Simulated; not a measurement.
**Bands by layer and vacuum level of trilayer T-CdI2**

Wanted: the bands by layer, the work function or ionisation potential, and valence spectra of trilayer T-CdI2.

Method: DFT, PBEsol, plane-wave PAW, default files, scalar-relativistic, in the first sound run; inputs show where later runs differ.

Most raw output is cut from this account.

### Step 1. Set-up

It takes space group P-3m1 (No. 164, trigonal). The conventional cell has a = 4.244 Å, b = 4.244 Å, c = 6.859 Å, α = 90.00°, β = 90.00°, γ = 120.00°. I has 3 Cd at 2.99 Å nearest. Nearest to Cd lie 6 I at 2.99 Å. Farther neighbours and most contacts between anions are not listed.

Coordinates:

```cif
data_structure
_symmetry_space_group_name_H-M 'P-3m1'
_symmetry_Int_Tables_number 164
_cell_length_a 4.2440
_cell_length_b 4.2440
_cell_length_c 6.8590
_cell_angle_alpha 90.000
_cell_angle_beta 90.000
_cell_angle_gamma 120.000
_cell_volume 106.99
loop_
_atom_site_label
_atom_site_type_symbol
_atom_site_symmetry_multiplicity
_atom_site_Wyckoff_symbol
_atom_site_fract_x
_atom_site_fract_y
_atom_site_fract_z
_atom_site_occupancy
I1 I 2 d 0.66667 0.33333 0.75080 1
Cd1 Cd 1 a 0.00000 0.00000 0.00000 1
```

### Step 2. The crystal that the slab is cut from

The crystal itself, as given and without relaxation, is the reference for what the surface changes.

File input.yaml:

```yaml
crystal:
  lattice:
    - [4.244, 0.0, 0.0]
    - [-2.122, 3.6754118137, 0.0]
    - [0.0, 0.0, 6.859]
  atoms:
    - { symbol: I, position: [0.6666666667, 0.3333333333, 0.7508] }
    - { symbol: I, position: [0.3333333333, 0.6666666667, 0.2492] }
    - { symbol: Cd, position: [0.0, 0.0, 0.0] }
kpoints:
  mp_grid: { grid: [6, 6, 4] }
scf:
  occupations: { method: fermi_dirac, width: 0.02 }
  n_extra_bands: 4
hamiltonian:
  xc: pbesol
  pseudopotentials: { kind: paw }
output:
  forces: true
  stress: true
```

Command:

```
dft run input.yaml --threads 4 --pin off --max-ram 12288MiB --backend cpu --events-out ev --progress --plain --runs-dir out
```

Run time: 5.8 s. Hardware: 4 threads of Intel Xeon Platinum 8259CL at 2.50GHz (Skylake/Cascade Lake), shared host; peak memory 0.68 GiB; 8.7 s of CPU time.

Numbers from this step:

| Item | Value |
| --- | --- |
| free energy | -23050.3229 eV |
| Fermi energy | 7.287 eV |
| gap by band count | 2.322 eV |
| symmetry operations | 12 |
| pressure | -0.3939 GPa |

The run ends at a pressure of -0.39 GPa, with forces up to 0.096 eV/Å.

### Step 3. Relaxing the atoms

System of this step: CdI2. The cell holds 9 atoms: 6 I and 3 Cd. Its edges and angles: a = 4.244 Å, b = 4.244 Å, c = 32.137 Å, α = 90.0°, β = 90.0°, γ = 120.0°. It derives from CdI2. How the cell was made: sheets cut from a layered crystal; 3 sheets. Regions: L1, 1 atom (1 I); L2, 1 atom (1 Cd); L3, 1 atom (1 I); mid, 1 atom (1 Cd); rest, 5 atoms (4 I and 1 Cd). Vacuum lies along c.

Levels and vacuum steps follow bond lengths, so the atoms are relaxed first. A dispersion term is on, which sets the spacing of the sheets.

File input.yaml:

```yaml
crystal:
  lattice:
    - [4.244, 0.0, 0.0]
    - [-2.122, 3.675411814, 0.0]
    - [0.0, 0.0, 32.1365256]
  atoms:
    - { symbol: I, position: [0.333333333, 0.666666667, 0.766620695] }
    - { symbol: Cd, position: [0.0, 0.0, 0.713433153] }
    - { symbol: I, position: [0.666666667, 0.333333333, 0.660245612] }
    - { symbol: I, position: [0.333333333, 0.666666667, 0.553187542] }
    - { symbol: Cd, position: [0.0, 0.0, 0.5] }
    - { symbol: I, position: [0.666666667, 0.333333333, 0.446812458] }
    - { symbol: I, position: [0.333333333, 0.666666667, 0.339754388] }
    - { symbol: Cd, position: [0.0, 0.0, 0.286566847] }
    - { symbol: I, position: [0.666666667, 0.333333333, 0.233379305] }
kpoints:
  mp_grid: { grid: [6, 6, 1] }
scf:
  occupations: { method: fermi_dirac, width: 0.02 }
  n_extra_bands: 9
hamiltonian:
  xc: pbesol
  pseudopotentials: { kind: paw }
  dispersion: d3bj
output:
  forces: true
  write_potential: true
  volumetric_format: []
relax:
  f_tol: 0.03
  max_steps: 45
```

Run time: 23 s. Hardware: 4 threads; peak memory 1.5 GiB.

Step by step:

| step | energy less that of the first step (eV) | largest force component (eV/Å) |
| --- | --- | --- |
| 1 | 0.0000 | 0.1494 |
| 2 | -0.0388 | 0.0859 |
| 3 | -0.0632 | 0.0561 |
| 4 | -0.0665 | 0.0139 |
| 5 | -0.0665 | 0.0141 |
| 6 | -0.0669 | 0.0056 |

The run keeps the 12 symmetry operations that it works with, so distortions that break them were not tested.

The atoms that moved most (Å):

| atom | dx | dy | dz | length |
| --- | --- | --- | --- | --- |
| I9 | 0.000 | 0.000 | 0.449 | 0.449 |
| I1 | 0.000 | 0.000 | -0.449 | 0.449 |
| Cd2 | 0.000 | 0.000 | -0.420 | 0.420 |
| Cd8 | 0.000 | 0.000 | 0.420 | 0.420 |
| I7 | 0.000 | 0.000 | 0.382 | 0.382 |
| I3 | 0.000 | 0.000 | -0.382 | 0.382 |
| I4 | 0.000 | 0.000 | -0.041 | 0.041 |
| I6 | 0.000 | 0.000 | 0.041 | 0.041 |

Numbers from this step:

- free energy: -69153.4565 eV
- Fermi energy: 2.894 eV
- gap on the k-mesh: 2.391 eV
- ionisation potential, upper face: 6.269 eV
- upper vacuum level less the lowest empty level (Kohn–Sham affinity): 3.877 eV
- ionisation potential, lower face: 6.269 eV

The relaxation ends 7.4 meV an atom lower, with a largest force component of 0.0056 eV/Å.

### Step 4. Bands by layer

The main run: bands along the zone's path, each state's share in the top and middle regions, the DOS and the planar potential.

File input.yaml:

```yaml
crystal:
  lattice:
    - [4.2440000002, 0.0, 0.0]
    - [-2.1220000001, 3.6754118138, 0.0]
    - [0.0, 0.0, 32.1365256]
  atoms:
    - { symbol: I, position: [0.3333333333, 0.6666666667, 0.7526559194] }
    - { symbol: Cd, position: [0.0, 0.0, 0.7003761509] }
    - { symbol: I, position: [0.6666666667, 0.3333333333, 0.6483611294] }
    - { symbol: I, position: [0.3333333333, 0.6666666667, 0.5519090857] }
    - { symbol: Cd, position: [0.0, 0.0, 0.5] }
    - { symbol: I, position: [0.6666666667, 0.3333333333, 0.4480909143] }
    - { symbol: I, position: [0.3333333333, 0.6666666667, 0.3516388706] }
    - { symbol: Cd, position: [0.0, 0.0, 0.2996238491] }
    - { symbol: I, position: [0.6666666667, 0.3333333333, 0.2473440806] }
kpoints:
  mp_grid: { grid: [6, 6, 1] }
scf:
  occupations: { method: fermi_dirac, width: 0.02 }
  n_extra_bands: 17
hamiltonian:
  xc: pbesol
  pseudopotentials: { kind: paw }
output:
  forces: true
  write_potential: true
  volumetric_format: []
  efg: { contact_densities: true }
  dos:
    projected: true
    de: 0.05
    e_range: [-30, 12]
    method: { smearing: { sigma: 0.12, scheme: gaussian } }
  eigenstates:
    kpoints:
      - [0.33333333, 0.33333333, 0.0]
      - [0.31666667, 0.31666667, 0.0]
      - [0.3, 0.3, 0.0]
      - [0.28333333, 0.28333333, 0.0]
      - [0.26666667, 0.26666667, 0.0]
      - [0.25, 0.25, 0.0]
      # [... 40 more points ...]
      - [0.36666667, 0.26666667, 0.0]
      - [0.35, 0.3, 0.0]
    e_range: [-8.0, 6.0]
    unfold:
      supercell_matrix: [[1, 0, 0], [0, 1, 0], [0, 0, 1]]
      layers:
        axis: 3
        edges: [0.122875, 0.325632, 0.421712, 0.578288, 0.674368, 0.877125]
```

Wall time 31 s (4 threads); peak memory 2.2 GiB; 2 min of CPU time.

This step gave:

```
free energy                                                         : -69150.8835 eV
zero of energy                                                      : valence-band maximum
share of occupied states in no projected shell                      : 0.0098 of the occupied states in the window
ionisation potential, upper face                                    : 6.215 eV
upper vacuum level less the lowest empty level (Kohn–Sham affinity) : 3.887 eV
ionisation potential, lower face                                    : 6.215 eV
gap on the path                                                     : 2.328 eV
```

A(k,E), total over k along the path and E. Zero: valence-band maximum.

Ten even steps from '_' (0.1 eV⁻¹) to '@' (10.3 eV⁻¹), each cell a mean:
```
::::--==++**++++++==::::::::::--++****++==========++====--::
----------==++==--==**######**++==------------------====----
......::::::--==++--::......::----::::::........::--::......
________________..::--......::--::::::::::::----::..________
____________________..::----..______________________________
............::::::::..........::::....__________________....
..::::::::::........::::....::......::::::........::::::::..
________________________....__________....::::::::..________
____________________________________________________________
____________________________________________________________
________________....................________________________
::::::::------==++**##@@@@@@##**++++========--------::::::::
----------==++****##%%######%%%%**++====================----
::::----========++++--::::::--==++++++++==========--::::::::
--==============::..__________..::--------------==========--
****++====--::..__________________..::::::::......::--++****
::::::::................................::::::::::::::::::::
------------::::::................::::------::::::::::------
......____________________________________..................
____________________________________________________________
____________________________________________________________
____________________________________________________________
```
Columns: k along the path (Å⁻¹) from 0 to 2.34; rows upwards: E (eV) from -6.49 to 6.91.

A(k,E), top over k along the path and E. Zero: valence-band maximum.

Ten even steps from '_' (0.01 eV⁻¹) to '@' (2.10 eV⁻¹), each cell a mean:
```
::----==++**++++**++--::::::--==**####****++++++****++==--::
==========++++==--==##@@@@@@##++++++==--============++++====
....::::::::--++**++--::::::------::::::........::--::......
________________..----......::--::::::::::::::::::..________
____________________..::--::..______________________________
..........::::----::::........::::::..________________......
::::::::::::........::::::::::::..::::::::........::--::::::
______________________......__________....::------....______
____________________________________________________________
____________________________________________________________
__________________................__________________________
::::::::::::----==**##@@@@@@##++==========----------::::::::
======--==++******##%%******%%%%##++================++======
::::--========++**++::::..::::==++**++++++========----::::::
============++==::..__________..::----------------==========
****++====--....__________________..::::::::......::--==****
::::::........::::::::::::::::::::::....::::------::::::::::
------------::::::..............::::::--------::::----------
......____________________________________..................
____________________________________________________________
____________________________________________________________
____________________________________________________________
```
Columns: k along the path (Å⁻¹) from 0 to 2.34; rows upwards: E (eV) from -6.49 to 6.91.

A(k,E), middle over k along the path and E. Zero: valence-band maximum.

Ten even steps from '_' (0.02 eV⁻¹) to '@' (3.07 eV⁻¹), each cell a mean:
```
::--====++**++++==--..........::==++++==----------==--==--::
....::::::--==----==++******++==----::::::::::::::------::..
........::::::====::..........::::::::............::::......
________________..----......::--::....::::::----::..________
____________________..------..______________________________
............::::::::::::::::::::::....________________......
......::::::........................::::::........::::::....
________________________....__________....::::::::..________
____________________________________________________________
____________________________________________________________
________________....................________________________
::::::--------==++**##@@@@@@##**++++======----------::::::::
::::::::--==++++****########%%##++==------==========----::::
::::----========++++--::..::--==++++++========------::::::::
--========----==--..__________..::--------------==========--
**++====--==--..__________________..::::::::::....::--++++**
--::::::::............................::::::::::::::::::::::
------------::::::................::::------::::::::::------
........__________________________________..::::::::........
____________________________________________________________
____________________________________________________________
____________________________________________________________
```
Columns: k along the path (Å⁻¹) from 0 to 2.34; rows upwards: E (eV) from -6.49 to 6.91.

Peaks of A(k,E) at the labelled points: for each region the eleven nearest the zero at most, each over 6 % of that point's highest, and the highest may be left out; weight and spread sum the levels within three half widths or 0.3 eV, so near peaks share levels. Peaks of the spectral function, the first 40 of 78 rows:

| point | weight on | E (eV) | A (1/eV) | weight near the peak | rms spread of levels (eV) |
| --- | --- | --- | --- | --- | --- |
| K | total | -3.93 | 4.48 | 3 | 0.081 |
| K | total | -2.33 | 7.625 | 9 | 0.285 |
| K | total | -1.09 | 4.215 | 4 | 0.237 |
| K | total | -0.61 | 4.492 | 6 | 0.361 |
| K | total | -0.23 | 4.139 | 4 | 0.205 |
| K | total | 2.73 | 2.098 | 2 | 0.203 |
| K | total | 3.11 | 2.293 | 3 | 0.335 |
| K | total | 3.51 | 2.091 | 2 | 0.208 |
| K | total | 5.71 | 3.741 | 4 | 0.259 |
| K | total | 6.21 | 3.89 | 4 | 0.259 |
| K | top | -3.91 | 1.023 | 0.656 | 0.065 |
| K | top | -2.31 | 1.684 | 1.793 | 0.245 |
| K | top | -1.09 | 0.893 | 0.991 | 0.234 |
| K | top | -0.63 | 1.157 | 1.268 | 0.324 |
| K | top | 3.11 | 0.659 | 0.682 | 0.292 |
| K | top | 3.49 | 0.443 | 0.523 | 0.199 |
| K | top | 5.71 | 0.8 | 1.088 | 0.248 |
| K | top | 6.21 | 1.247 | 1.088 | 0.248 |
| K | middle | -4.01 | 1.387 | 0.965 | 0.094 |
| K | middle | -2.85 | 1.975 | 2.256 | 0.26 |
| K | middle | -2.35 | 2.224 | 2.689 | 0.323 |
| K | middle | -1.09 | 1.286 | 0.774 | 0.154 |
| K | middle | -0.21 | 1.427 | 0.909 | 0.123 |
| K | middle | 2.71 | 0.73 | 0.429 | 0.07 |
| K | middle | 3.53 | 0.759 | 0.448 | 0.07 |
| K | middle | 5.71 | 1.141 | 0.786 | 0.182 |
| Γ | total | -3.83 | 2.201 | 2 | 0.177 |
| Γ | total | -3.51 | 2.397 | 3 | 0.314 |
| Γ | total | -3.11 | 2.161 | 2 | 0.207 |
| Γ | total | -1.47 | 2.405 | 1 | 0 |
| Γ | total | -0.17 | 13.16 | 13 | 0.187 |
| Γ | total | 2.57 | 2.153 | 2 | 0.225 |
| Γ | total | 2.99 | 2.324 | 3 | 0.393 |
| Γ | total | 3.51 | 2.321 | 2 | 0.255 |
| Γ | total | 4.29 | 4.963 | 3 | 0.041 |
| Γ | total | 6.05 | 10.39 | 8 | 0.107 |
| Γ | top | -3.49 | 0.657 | 0.688 | 0.277 |
| Γ | top | -3.11 | 0.521 | 0.558 | 0.205 |
| Γ | top | -1.47 | 0.47 | 0.196 | 0 |
| Γ | top | -0.17 | 2.766 | 2.401 | 0.159 |

The DOS has structure finer than the step of the table below, so its rows give means over 0.5 eV, whole bins alone (the curve runs from -14.1 to 6.98 eV). Peaks (eV: height): total -11.52: 30.3, -7.42: 88.2, -0.72: 15.5, 6.48: 14.5; I 5p -3.92: 6.90, -1.72: 11.2, -0.72: 14.7, -0.22: 14.9; Cd 4d -7.42: 86.1; I 5s -11.52: 28.9; Cd 5s -11.92: 0.588, -3.92: 4.05, 3.08: 3.51.

* holds the states left over by the projection beside any projected weight of its own. DOS against E, zero at the valence-band maximum; means over each step; values in states/eV/cell:

| E (eV) | total | I 5p | Cd 4d | I 5s | Cd 5s | Cd 5p* |
| --- | --- | --- | --- | --- | --- | --- |
| -13.0 | 0 | 0 | 0 | 0 | 0 | 0 |
| -12.5 | 0.321 | 0.00208 | 2.3e-4 | 0.271 | 0.0478 | 1.9e-5 |
| -12.0 | 5.54 | 0.0628 | 0.0461 | 4.95 | 0.481 | 0.00581 |
| -11.5 | 17.9 | 0.112 | 0.544 | 17.0 | 0.234 | 0.0329 |
| -11.0 | 0.233 | 0.00103 | 0.00824 | 0.223 | 6.2e-4 | 4.5e-4 |
| -10.5 | 0 | 0 | 0 | 0 | 0 | 0 |
| -10.0 | 0 | 0 | 0 | 0 | 0 | 0 |
| -9.5 | 0 | 0 | 0 | 0 | 0 | 0 |
| -9.0 | 0 | 0 | 0 | 0 | 0 | 0 |
| -8.5 | 0 | 0 | 0 | 0 | 0 | 0 |
| -8.0 | 0.457 | 0.0148 | 0.440 | 0.00110 | 1.1e-4 | 5.2e-4 |
| -7.5 | 51.2 | 0.972 | 49.8 | 0.386 | 0.0277 | 0.0403 |
| -7.0 | 8.31 | 0.124 | 8.00 | 0.174 | 0.00661 | 0.00507 |
| -6.5 | 0 | 0 | 0 | 0 | 0 | 0 |
| -6.0 | 0 | 0 | 0 | 0 | 0 | 0 |
| -5.5 | 0 | 0 | 0 | 0 | 0 | 0 |
| -5.0 | 0 | 0 | 0 | 0 | 0 | 0 |
| -4.5 | 0.0870 | 0.0540 | 0.00209 | 9.4e-4 | 0.0296 | 3.6e-4 |
| -4.0 | 6.84 | 4.15 | 0.103 | 0.176 | 2.37 | 0.0375 |
| -3.5 | 5.13 | 3.31 | 0.0538 | 0.307 | 1.41 | 0.0472 |
| -3.0 | 4.75 | 4.37 | 0.0490 | 0.0642 | 0.134 | 0.131 |
| -2.5 | 5.99 | 5.63 | 0.0733 | 0.0349 | 0.0484 | 0.201 |
| -2.0 | 8.45 | 7.99 | 0.0755 | 0.0298 | 0.0755 | 0.281 |
| -1.5 | 9.39 | 8.89 | 0.0702 | 0.0385 | 0.0609 | 0.324 |
| -1.0 | 9.76 | 9.29 | 0.164 | 0.0276 | 0.0405 | 0.231 |
| -0.5 | 13.5 | 12.9 | 0.309 | 0.0170 | 0.0506 | 0.178 |
| 0.0 | 8.12 | 7.85 | 0.202 | 0.00494 | 0.0100 | 0.0512 |
| 0.5 | 0.0201 | 0.0196 | 4.2e-4 | 0 | 1.3e-5 | 1.3e-4 |
| 1.0 | 0 | 0 | 0 | 0 | 0 | 0 |
| 1.5 | 0 | 0 | 0 | 0 | 0 | 0 |
| 2.0 | 0.0483 | 0.0167 | 0 | 5.9e-4 | 0.0264 | 0.00448 |
| 2.5 | 2.12 | 0.737 | 0.00318 | 0.0380 | 1.11 | 0.226 |
| 3.0 | 6.34 | 2.39 | 0.00633 | 0.0903 | 3.15 | 0.697 |
| 3.5 | 3.48 | 1.31 | 0.00270 | 0.114 | 1.72 | 0.331 |
| 4.0 | 0.147 | 0.00765 | 0 | 9.9e-4 | 0.00964 | 0.129 |
| 4.5 | 0.346 | 0.00452 | 0 | 8.5e-4 | 0.00238 | 0.338 |
| 5.0 | 4.70 | 0.124 | 6.3e-4 | 0.0157 | 0.132 | 4.43 |
| 5.5 | 4.95 | 0.148 | 7.4e-4 | 0.00851 | 0.0755 | 4.72 |
| 6.0 | 10.6 | 0.264 | 0.00193 | 0.0113 | 0.105 | 10.2 |
| 6.5 | 12.5 | 0.283 | 0.00237 | 0.00574 | 0.0680 | 12.1 |

(Part 1 of 2 ends here.)

[Logs are printed without paths, hosts, clocks, repeated set-up lines and the standing remarks that a program may print on its own settings, such as how far it seeks lower states.]

[Hosts, paths, dates, database ids (printed as entryN), source tags and the programs' standing remarks are cut or masked in the printed files.]

[Maps of the electrostatic potential energy from the program leave out the sawtooth potential of an applied field or a dipole correction, so their vacuum need not be flat; work functions include it.]
